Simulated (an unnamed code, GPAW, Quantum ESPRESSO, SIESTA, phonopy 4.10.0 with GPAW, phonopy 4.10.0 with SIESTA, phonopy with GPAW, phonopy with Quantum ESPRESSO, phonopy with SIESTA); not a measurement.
# MgB2 (P6/mmm): modes at Γ in several programs, part 2 of 2

Aim: the zone-centre modes of MgB2 (P6/mmm) from the forces on displaced atoms, in more than one program.

Quantum ESPRESSO 7.5; DFT LDA, plane waves, GBRV ultrasoft pseudopotentials (first level; the others are named where they enter).

So far, highest optical zone-centre mode (no LO-TO term) (cm⁻¹): step 5 (from forces to phonons, Quantum ESPRESSO LDA (own cell)) 707.

**8. From forces to phonons, GPAW LDA (own cell)**

Level of this step: DFT LDA, scalar-relativistic, plane waves, GPAW PAW setups (phonopy 4.10.0 with GPAW).

Input file phonons.py:

```python
import numpy as np
import phonopy

ph = phonopy.load('phonopy_disp.yaml', produce_fc=False, is_nac=False)
f = np.load('forces.npy')
ph.forces = f - f.mean(axis=1, keepdims=True)
ph.produce_force_constants()
ph.symmetrize_force_constants()
ph.run_qpoints([[0, 0, 0]])
print('THz', np.round(ph.qpoints.frequencies[0], 3))
ph.set_irreps([0, 0, 0], degeneracy_tolerance=0.05)
ph.show_irreps()
```

Run with:

```
> python phonons.py
```

Output:

```text
THz [ 0.     0.     0.    10.432 10.432 12.482 18.34  18.34  21.253]

-------------------------------
  Irreducible representations
-------------------------------
q-point: [0. 0. 0.]
Point group: 6/mmm
Point group at q-point: 6/mmm

Original rotation matrices:

     1         2         3         4         5         6
 --------  --------  --------  --------  --------  --------
  1  0  0  -1  0  0   1 -1  0  -1  1  0   0 -1  0   0  1  0
  0  1  0   0 -1  0   1  0  0  -1  0  0   1 -1  0  -1  1  0
  0  0  1   0  0 -1   0  0  1   0  0 -1   0  0  1   0  0 -1

     7         8         9        10        11        12
 --------  --------  --------  --------  --------  --------
 -1  0  0   1  0  0  -1  1  0   1 -1  0   0  1  0   0 -1  0
  0 -1  0   0  1  0  -1  0  0   1  0  0  -1  1  0   1 -1  0
  0  0  1   0  0 -1   0  0  1   0  0 -1   0  0  1   0  0 -1

    13        14        15        16        17        18
 --------  --------  --------  --------  --------  --------
  0 -1  0   0  1  0  -1  0  0   1  0  0  -1  1  0   1 -1  0
 -1  0  0   1  0  0  -1  1  0   1 -1  0   0  1  0   0 -1  0
  0  0 -1   0  0  1   0  0 -1   0  0  1   0  0 -1   0  0  1

    19        20        21        22        23        24
 --------  --------  --------  --------  --------  --------
  0  1  0   0 -1  0   1  0  0  -1  0  0   1 -1  0  -1  1  0
  1  0  0  -1  0  0   1 -1  0  -1  1  0   0 -1  0   0  1  0
  0  0 -1   0  0  1   0  0 -1   0  0  1   0  0 -1   0  0  1

Transformation matrix:

 1.000  0.000  0.000
 0.000  1.000  0.000
 0.000  0.000  1.000

Rotation matrices after transformation matrix:

     E         i        C6        S3        C3        S6
 --------  --------  --------  --------  --------  --------
  1  0  0  -1  0  0   1 -1  0  -1  1  0   0 -1  0   0  1  0
  0  1  0   0 -1  0   1  0  0  -1  0  0   1 -1  0  -1  1  0
  0  0  1   0  0 -1   0  0  1   0  0 -1   0  0  1   0  0 -1

    C2        sgh       C3        S6        C6        S3
 --------  --------  --------  --------  --------  --------
 -1  0  0   1  0  0  -1  1  0   1 -1  0   0  1  0   0 -1  0
  0 -1  0   0  1  0  -1  0  0   1  0  0  -1  1  0   1 -1  0
  0  0  1   0  0 -1   0  0  1   0  0 -1   0  0  1   0  0 -1

   C2''       sgv       C2'       sgd      C2''       sgv
 --------  --------  --------  --------  --------  --------
  0 -1  0   0  1  0  -1  0  0   1  0  0  -1  1  0   1 -1  0
 -1  0  0   1  0  0  -1  1  0   1 -1  0   0  1  0   0 -1  0
  0  0 -1   0  0  1   0  0 -1   0  0  1   0  0 -1   0  0  1

    C2'       sgd      C2''       sgv       C2'       sgd
 --------  --------  --------  --------  --------  --------
  0  1  0   0 -1  0   1  0  0  -1  0  0   1 -1  0  -1  1  0
  1  0  0  -1  0  0   1 -1  0  -1  1  0   0 -1  0   0  1  0
  0  0 -1   0  0  1   0  0 -1   0  0  1   0  0 -1   0  0  1

Character table:

  1 (   0.000): Not found. Try adjusting tolerance value in IRREPS.
    ( 3,   0.0) ( 3, 180.0) ( 2,   0.0) ( 2, 180.0) ( 0,   0.0) ( 0,   0.0)
    ( 1, 180.0) ( 1,   0.0) ( 0,   0.0) ( 0,   0.0) ( 2,   0.0) ( 2, 180.0)
    ( 1, 180.0) ( 1,   0.0) ( 1, 180.0) ( 1,   0.0) ( 1, 180.0) ( 1,   0.0)
    ( 1, 180.0) ( 1,   0.0) ( 1, 180.0) ( 1,   0.0) ( 1, 180.0) ( 1,   0.0)

  4 (  10.432): E1u
    ( 2,   0.0) ( 2, 180.0) ( 1,   0.0) ( 1, 180.0) ( 1, 180.0) ( 1,   0.0)
    ( 2, 180.0) ( 2,   0.0) ( 1, 180.0) ( 1,   0.0) ( 1,   0.0) ( 1, 180.0)
    ( 0,   0.0) ( 0,   0.0) ( 0,   0.0) ( 0,   0.0) ( 0,   0.0) ( 0,   0.0)
    ( 0,   0.0) ( 0,   0.0) ( 0,   0.0) ( 0,   0.0) ( 0,   0.0) ( 0,   0.0)

  6 (  12.482): A2u
    ( 1,   0.0) ( 1, 180.0) ( 1,   0.0) ( 1, 180.0) ( 1,   0.0) ( 1, 180.0)
    ( 1,   0.0) ( 1, 180.0) ( 1,   0.0) ( 1, 180.0) ( 1,   0.0) ( 1, 180.0)
    ( 1, 180.0) ( 1,   0.0) ( 1, 180.0) ( 1,   0.0) ( 1, 180.0) ( 1,   0.0)
    ( 1, 180.0) ( 1,   0.0) ( 1, 180.0) ( 1,   0.0) ( 1, 180.0) ( 1,   0.0)

  7 (  18.340): E2g
    ( 2,   0.0) ( 2,   0.0) ( 1, 180.0) ( 1, 180.0) ( 1, 180.0) ( 1, 180.0)
    ( 2,   0.0) ( 2,   0.0) ( 1, 180.0) ( 1, 180.0) ( 1, 180.0) ( 1, 180.0)
    ( 0,   0.0) ( 0,   0.0) ( 0,   0.0) ( 0,   0.0) ( 0,   0.0) ( 0,   0.0)
    ( 0,   0.0) ( 0,   0.0) ( 0,   0.0) ( 0,   0.0) ( 0,   0.0) ( 0,   0.0)

  9 (  21.253): B1g
    ( 1,   0.0) ( 1,   0.0) ( 1, 180.0) ( 1, 180.0) ( 1,   0.0) ( 1,   0.0)
    ( 1, 180.0) ( 1, 180.0) ( 1,   0.0) ( 1,   0.0) ( 1, 180.0) ( 1, 180.0)
    ( 1, 180.0) ( 1, 180.0) ( 1,   0.0) ( 1,   0.0) ( 1, 180.0) ( 1, 180.0)
    ( 1,   0.0) ( 1,   0.0) ( 1, 180.0) ( 1, 180.0) ( 1,   0.0) ( 1,   0.0)
```

Numbers from this step:

```
highest optical zone-centre mode (no LO-TO term) : 708.9 cm⁻¹
lowest optical zone-centre mode                  : 348.0 cm⁻¹
```

No LO-TO term; unit eigenvectors of the mass-weighted matrix. Modes at Γ, with each element's share of the kinetic energy:

```csv
mode,frequency (cm⁻¹),Mg %,B %
1,0.0,53,47
2,0.0,53,47
3,0.0,53,47
4,348.0,47,53
5,348.0,47,53
6,416.4,47,53
7,611.8,0,100
8,611.8,0,100
9,708.9,0,100
```

The highest optical mode goes from 706.5 cm⁻¹ in the first level to 708.9 cm⁻¹, in a cell 0.3 % smaller, which alone would push it that way.

**9. Side by side: Quantum ESPRESSO LDA GBRV ultrasoft 45 (own cell) and GPAW LDA 650 (own cell)**

Modes are matched by rank at each shared wavevector, so modes of unlike symmetry can be paired where their order differs.

Numbers from this step:

```
root-mean-square difference : 1.03 cm⁻¹
largest difference          : 2.4 cm⁻¹
```

Mode numbers are those of the first run; the acoustic modes at Γ are left out. Frequencies side by side, by row:

```csv
q (reciprocal lattice),mode,Quantum ESPRESSO LDA GBRV ultrasoft 45 (own cell) (cm⁻¹),GPAW LDA 650 (own cell) (cm⁻¹)
0 0 0,4,347.8,348
0 0 0,5,347.8,348
0 0 0,6,415.6,416.4
0 0 0,7,611.6,611.8
0 0 0,8,611.6,611.8
0 0 0,9,706.5,708.9
```

The largest difference on the solved modes is 2.4 cm⁻¹, 0.34 % of the first level's highest frequency.

**10. The level's own cell, SIESTA LDA DZP**

A level has its own equilibrium cell, which is sought here; levels that aren't relaxed below take the first one's cell. Strictly confined atomic orbitals (DZP) keep the basis small; forces then carry an error of the basis and a ripple from the real-space grid.

This step: DFT LDA, numerical atomic orbitals (DZP), PseudoDojo norm-conserving pseudopotentials converted to PSML (SIESTA 5.4.2).

Input file relax.py:

```python
import os
import numpy as np
from ase.io import read, write
from ase.units import Rydberg
from ase.calculators.siesta import Siesta
from ase.calculators.siesta.parameters import Species
from ase.constraints import FixSymmetry
from ase.optimize import BFGS
from ase.filters import FrechetCellFilter

def calculator(label):
    return Siesta(label='siesta', directory=label, command='mpirun -n 4 siesta < PREFIX.fdf > PREFIX.out', xc='PW92', basis_set='DZP',
                  energy_shift=0.005 * Rydberg, mesh_cutoff=800 * Rydberg, spin='non-polarized', pseudo_path=os.path.abspath('pseudo'), symlink_pseudos=True,
                  species=[Species(symbol=e, basis_set='DZP', pseudopotential=e + '.psml') for e in ['Mg', 'B']],
                  fdf_arguments={'kgrid.MonkhorstPack': ['15 0 0 0.0', '0 15 0 0.0', '0 0 12 0.0'], 'SCF.DM.Tolerance': 1e-6, 'MaxSCFIterations': 200, 'SCF.MustConverge': True,
                                 'ElectronicTemperature': '0.1 eV', 'SCF.Mixer.Weight': 0.2, 'SCF.Mixer.History': 8, 'Diag.ParallelOverK': True,
                                 'Grid.CellSampling': ['0.5 0.5 0.0', '0.5 0.0 0.5', '0.0 0.5 0.5']})

atoms = read('POSCAR')
atoms.set_constraint(FixSymmetry(atoms, symprec=1e-3))
atoms.calc = calculator('relax')
opt = BFGS(FrechetCellFilter(atoms), trajectory='relax.traj')
if not opt.run(fmax=0.002, steps=80):
    raise RuntimeError('relaxation not converged')
print('cell', atoms.cell.cellpar().round(4), 'volume per atom', round(atoms.get_volume() / len(atoms), 4))
```

Input file POSCAR:

```
Mg B 
 1.0000000000000000
     3.0383559028068841    0.0000000000000000    0.0000000000000000
    -1.5191779264034417    2.6312934120029219    0.0000000000000000
     0.0000000000000000    0.0000000000000000    3.4568390000000000
 Mg  B  
   1   2
Direct
  0.0000000000000000  0.0000000000000000  0.0000000000000000
  0.3333333333333333  0.6666666666666666  0.4999999999999999
  0.6666666666666666  0.3333333333333333  0.4999999999999999
```

Run with:

```
> python relax.py
```

Output:

```text
[clock times left out]
Step          Energy          fmax
BFGS:    0    -1773.331536        0.423877
BFGS:    1    -1773.336454        0.356801
BFGS:    2    -1773.348608        0.007494
BFGS:    3    -1773.348614        0.004386
BFGS:    4    -1773.348614        0.003904
BFGS:    5    -1773.348615        0.001015
cell [  3.0781   3.0781   3.4708  90.      90.     120.    ] volume per atom 9.4932
```

The steps of the relaxation:

```csv
step,energy less that of the first step (eV),volume (Å³)
1,0.0000,27.64
2,-0.0049,27.76
3,-0.0171,28.46
4,-0.0171,28.47
5,-0.0171,28.48
6,-0.0171,28.48
```

```csv
"conventional cell, symmetrised",before,after,change
a (Å),3.038,3.078,+1.3 %
b (Å),3.038,3.078,+1.3 %
c (Å),3.457,3.471,+0.4 %
volume (Å³/atom),9.21,9.49,+3.0 %
```

Final coordinates:

```
CELL_PARAMETERS angstrom
3.07813 0.00000 0.00000
-1.53906 2.66574 0.00000
0.00000 0.00000 3.47081
ATOMIC_POSITIONS crystal
Mg 0.00000 0.00000 0.00000
B 0.33333 0.66667 0.50000
B 0.66667 0.33333 0.50000
```

Numbers from this step:

```yaml
volume_per_atom: 9.493 Å³
```

Its volume is 3.0 % above that of the first level.

**11. Forces on displaced atoms, SIESTA LDA DZP (own cell)**

Input file forces.py:

```python
import os
import numpy as np
from ase.io import read, write
from ase.units import Rydberg
from ase.calculators.siesta import Siesta
from ase.calculators.siesta.parameters import Species
from glob import glob

def calculator(label):
    return Siesta(label='siesta', directory=label, command='mpirun -n 4 siesta < PREFIX.fdf > PREFIX.out', xc='PW92', basis_set='DZP',
                  energy_shift=0.005 * Rydberg, mesh_cutoff=800 * Rydberg, spin='non-polarized', pseudo_path=os.path.abspath('pseudo'), symlink_pseudos=True,
                  species=[Species(symbol=e, basis_set='DZP', pseudopotential=e + '.psml') for e in ['Mg', 'B']],
                  fdf_arguments={'kgrid.MonkhorstPack': ['15 0 0 0.0', '0 15 0 0.0', '0 0 12 0.0'], 'SCF.DM.Tolerance': 1e-6, 'MaxSCFIterations': 200, 'SCF.MustConverge': True,
                                 'ElectronicTemperature': '0.1 eV', 'SCF.Mixer.Weight': 0.2, 'SCF.Mixer.History': 8, 'Diag.ParallelOverK': True,
                                 'Grid.CellSampling': ['0.5 0.5 0.0', '0.5 0.0 0.5', '0.0 0.5 0.5']})

forces = []
for name in sorted(glob('POSCAR-*')):
    atoms = read(name, format='vasp')
    atoms.calc = calculator(name.replace('POSCAR', 'disp'))
    forces.append(atoms.get_forces())
    print(name, 'energy', round(atoms.get_potential_energy(), 6), 'eV  largest force', round(float(abs(forces[-1]).max()), 5), 'eV/A', flush=True)
np.save('forces.npy', np.array(forces))
```

Input file POSCAR:

```
Mg B 
 1.0000000000000000
     3.0781267971884758    0.0000000000000000    0.0000000000000000
    -1.5390633985942377    2.6657360024348513    0.0000000000000000
     0.0000000000000000    0.0000000000000000    3.4708138000000011
 Mg  B  
   1   2
Direct
  0.0000000000000000  0.0000000000000000  0.0000000000000000
  0.3333333333333333  0.6666666666666666  0.5000000000000000
  0.6666666666666666  0.3333333333333333  0.5000000000000000
```

Input file displace.py:

```python
import phonopy
from phonopy.interface.calculator import read_crystal_structure, write_supercells_with_displacements

cell, info = read_crystal_structure('POSCAR', interface_mode='vasp')
ph = phonopy.Phonopy(cell, supercell_matrix=[1, 1, 1], primitive_matrix='P')
ph.generate_displacements(distance=0.02)
write_supercells_with_displacements('vasp', ph.supercell, ph.supercells_with_displacements)
ph.save('phonopy_disp.yaml')
print(len(ph.supercells_with_displacements), 'displaced supercells of', len(ph.supercell), 'atoms')
```

Run with:

```
> python displace.py
> python forces.py
```

Output:

```text
POSCAR-001 energy -1773.324819 eV  largest force 0.10183 eV/A
POSCAR-002 energy -1773.324092 eV  largest force 0.16583 eV/A
```

Numbers from this step:

```
net force left over, by displaced cell : 2.00e-5, 9.00e-5 eV/Å
```

The largest force components lie between 0.10 and 0.17 eV/Å.

**12. From forces to phonons, SIESTA LDA DZP (own cell)**

phonons.py is that of step 8.

Run with:

```
> python phonons.py
```

Output:

```text
THz [-0.    -0.     0.    10.452 10.452 12.056 18.592 18.592 20.595]

-------------------------------
  Irreducible representations
-------------------------------
q-point: [0. 0. 0.]
Point group: 6/mmm
Point group at q-point: 6/mmm

Original rotation matrices:

     1         2         3         4         5         6
 --------  --------  --------  --------  --------  --------
  1  0  0  -1  0  0   1 -1  0  -1  1  0   0 -1  0   0  1  0
  0  1  0   0 -1  0   1  0  0  -1  0  0   1 -1  0  -1  1  0
  0  0  1   0  0 -1   0  0  1   0  0 -1   0  0  1   0  0 -1

     7         8         9        10        11        12
 --------  --------  --------  --------  --------  --------
[...]
13        14        15        16        17        18
 --------  --------  --------  --------  --------  --------
[...]
19        20        21        22        23        24
[...]
Transformation matrix:

 1.000  0.000  0.000
 0.000  1.000  0.000
 0.000  0.000  1.000

Rotation matrices after transformation matrix:

     E         i        C6        S3        C3        S6
[...]
C2        sgh       C3        S6        C6        S3
[...]
C2''       sgv       C2'       sgd      C2''       sgv
 --------  --------  --------  --------  --------  --------
[...]
C2'       sgd      C2''       sgv       C2'       sgd
 --------  --------  --------  --------  --------  --------
[...]
1  0  0  -1  0  0   1 -1  0  -1  1  0   0 -1  0   0  1  0
  0  0 -1   0  0  1   0  0 -1   0  0  1   0  0 -1   0  0  1

Character table:

  1 (  -0.000): Not found. Try adjusting tolerance value in IRREPS.
    ( 3,   0.0) ( 3, 180.0) ( 2,   0.0) ( 2, 180.0) ( 0,   0.0) ( 0,   0.0)
    ( 1, 180.0) ( 1,   0.0) ( 0,   0.0) ( 0,   0.0) ( 2,   0.0) ( 2, 180.0)
    ( 1, 180.0) ( 1,   0.0) ( 1, 180.0) ( 1,   0.0) ( 1, 180.0) ( 1,   0.0)
[...]
4 (  10.452): E1u
[...]
6 (  12.056): A2u
[...]
7 (  18.592): E2g
[...]
9 (  20.595): B1g
[...]
( 1, 180.0) ( 1, 180.0) ( 1,   0.0) ( 1,   0.0) ( 1, 180.0) ( 1, 180.0)
    ( 1,   0.0) ( 1,   0.0) ( 1, 180.0) ( 1, 180.0) ( 1,   0.0) ( 1,   0.0)
```

Numbers from this step:

```yaml
highest_optical_zone_centre_mode_no_lo_to_term: 687.0 cm⁻¹
lowest_optical_zone_centre_mode: 348.6 cm⁻¹
```

No LO-TO term; unit eigenvectors of the mass-weighted matrix. Modes at Γ, with each element's share of the kinetic energy:

```csv
mode,frequency (cm⁻¹),Mg %,B %
1,0.0,53,47
2,0.0,53,47
3,0.0,53,47
4,348.6,47,53
5,348.6,47,53
6,402.1,47,53
7,620.1,0,100
8,620.1,0,100
9,687.0,0,100
```

The highest optical mode goes from 707 cm⁻¹ in the first level to 687 cm⁻¹, in a cell 3.0 % larger, which alone would push it that way.

**13. The two compared: Quantum ESPRESSO LDA GBRV ultrasoft 45 (own cell) and SIESTA LDA DZP (own cell)**

Modes are paired by rank here, not by symmetry.

Numbers from this step:

- root-mean-square difference: 10.89 cm⁻¹
- largest difference: 19.56 cm⁻¹

Mode numbers are those of the first run; the acoustic modes at Γ are left out. Frequencies side by side, by row:

```csv
q (reciprocal lattice),mode,Quantum ESPRESSO LDA GBRV ultrasoft 45 (own cell) (cm⁻¹),SIESTA LDA DZP (own cell) (cm⁻¹)
0 0 0,4,347.8,348.6
0 0 0,5,347.8,348.6
0 0 0,6,415.6,402.1
0 0 0,7,611.6,620.1
0 0 0,8,611.6,620.1
0 0 0,9,706.5,687
```

The largest difference on the solved modes is 19.6 cm⁻¹, 2.8 % of the first level's highest frequency, between 707 and 687 cm⁻¹ as paired by rank.

**14. All levels side by side**

Results are set side by side.

Optical modes at the zone centre, no LO-TO term. Levels:

```csv
level,volume (Å³/atom),highest (cm⁻¹),median (cm⁻¹),lowest optical (cm⁻¹),imaginary modes
Quantum ESPRESSO LDA GBRV ultrasoft 45 (own cell),9.212,706.5,513.6,347.8,0
GPAW LDA 650 (own cell),9.188,708.9,514,348,0
SIESTA LDA DZP (own cell),9.493,687,511.1,348.6,0
```

The highest mode spans 687.0 to 708.9 cm⁻¹ over the rows.

**15. Results**

| Property | Result |
| --- | --- |
| space group after relaxation | P6/mmm |
| highest and lowest optical mode, Quantum ESPRESSO LDA GBRV ultrasoft 45 (own cell) | 706 and 348 cm⁻¹ |
| highest and lowest optical mode, GPAW LDA 650 (own cell) | 709 and 348 cm⁻¹ |
| highest and lowest optical mode, SIESTA LDA DZP (own cell) | 687 and 349 cm⁻¹ |
| highest optical zone-centre mode (no LO-TO term) (first level) | 706.5 cm⁻¹ |

**Reading.** With Quantum ESPRESSO LDA the optical modes of MgB2 at the zone centre run from 348 to 707 cm⁻¹, so it is stable at Γ. Each in its own relaxed cell, GPAW LDA 650 misses Quantum ESPRESSO LDA GBRV ultrasoft 45 by 0.15 %, and SIESTA LDA DZP, the farthest, misses it by 1.5 % of its highest frequency (root mean square). GPAW LDA 650 (own cell) and SIESTA LDA DZP (own cell) stand 1.7 % apart by the same measure. Where modes are paired by rank, a crossing of modes can hide larger changes than these shares show. No row of the table has an imaginary mode at the zone centre; other wavevectors were not solved. These are harmonic frequencies at zero temperature: anharmonic shifts and linewidths and thermal expansion are left out. In a metal the frequencies hang on the k mesh and the smearing, most of all near Kohn anomalies. The unnamed code's run uses PAW files made for PBE under another functional. The electrons are smeared by 0.1 eV in the forces, which acts like an electron temperature; in a metal or semimetal, modes can move by several per cent with it and with the k mesh.

[Host names and launcher messages were left out of these logs when they were recorded.]

[Logs are printed without paths, hosts, clocks, repeated set-up lines and the standing remarks that a program may print on its own settings, such as how far it seeks lower states.]

[Hosts, paths, dates, database ids (printed as entryN), source tags and the programs' standing remarks are cut or masked in the printed files.]
